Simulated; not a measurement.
## TaC (Fm-3m): vibrational entropy S against temperature, fitted and tested on a withheld row

The database entry behind the starting cell differs from later determinations by our own check (0.1 to 0.3 % short, probably kX units), so it need not match the best structure at ambient conditions.

System: TaC (Fm-3m), 1 Ta and 1 C in the cell. Cell as run: a = 3.139, b = 3.139, c = 3.139 Å, angles 60.0, 60.0, 60.0°, 2 atoms. From the study “TaC (Fm-3m): from the cell to its phonons”.

Method: DFT PBEsol, scalar-relativistic, plane waves, PAW; PAW set soft_1. Settings shared by all rows: cutoff 420 eV, 16×16×16 k-mesh, 4×4×4 q-mesh, Methfessel-Paxton occupations, smearing width 0.2 eV, PAW set soft 1. The phonon runs are without spin polarisation, although the cell has an odd electron count. Spin-orbit coupling is left out, which can matter for the heavy elements here. These are harmonic frequencies at zero temperature: anharmonic shifts, linewidths and thermal expansion are left out.

Harmonic thermodynamic functions per atom, from the density of states. Interpolated from a 4×4×4 q mesh.

Results; the value marked ? is withheld:

| temperature (K) | vibrational entropy S (J/mol-atom/K) |
| --- | --- |
| 0 | 0.00 |
| 50 | 1.32 |
| 100 | 5.83 |
| 200 | 13.79 |
| 300 | 20.39 |
| 400 | ? |
| 500 | 30.70 |
| 600 | 34.77 |
| 700 | 38.32 |
| 800 | 41.45 |
| 900 | 44.25 |
| 1000 | 46.78 |

Choose a law, fit it, and give the withheld vibrational entropy S (temperature = 400 K).

**Law.** At high temperature the harmonic entropy is S = 3R [ln(T/θ₀) + 1] + b/T², with kθ₀ the geometric mean of ħω, so S − 3R ln T is a straight line in 1/T² (3R = 24.943 J/(mol K), T in K). Only rows from 300 K up are used. In symbols, S − 3R ln T = c0 + c1 (10⁴/T²), with vibrational entropy S in J/mol-atom/K.

**Fit.** Least squares on 7 rows: the means are 0.0338953 for 10⁴/T² and -124.615 for S − 3R ln T; the sums about the means are Sxx = 0.00758787 and Sxy = 0.271748. So c1 = Sxy/Sxx = 35.8135 and c0 = -124.615 − c1 × 0.0338953 = -125.829.

| temperature (K) | 10⁴/T² | S − 3R ln T | computed | fit | computed − fit |
| --- | --- | --- | --- | --- | --- |
| 300 | 0.11111 | -121.8817 | 20.39 | 20.422 | -0.032 |
| 500 | 0.04 | -124.3135 | 30.70 | 30.617 | 0.083 |
| 600 | 0.027778 | -124.7912 | 34.77 | 34.727 | 0.043 |
| 700 | 0.020408 | -125.0862 | 38.32 | 38.308 | 0.012 |
| 800 | 0.015625 | -125.2869 | 41.45 | 41.468 | -0.018 |
| 900 | 0.012346 | -125.4249 | 44.25 | 44.288 | -0.038 |
| 1000 | 0.01 | -125.5229 | 46.78 | 46.832 | -0.052 |

The intercept is 3R (1 − ln θ₀), so θ₀ = exp(1 − c0/3R) = 422 K, or 293 cm⁻¹.

**Prediction.** At temperature = 400 K, 10⁴/T² = 0.0625, the fit gives S − 3R ln T = -123.5907, so the law predicts 25.857 J/mol-atom/K. The computed value is 25.97 J/mol-atom/K, 0.113 above the prediction (0.4 % of it). The row lies between fitted rows, so this is an interpolation.

Measured cost: 4.1 min on 4 threads of Intel Xeon Platinum 8375C at 2.90GHz (Ice Lake), shared host (DFPT phonons, PBEsol, TaC, 2 atoms, k-mesh 16×16×16, cutoff 420 eV, q-mesh 4×4×4).

[Hosts, paths, dates, database ids (printed as entryN), source tags and the programs' standing remarks are cut or masked in the printed files.]
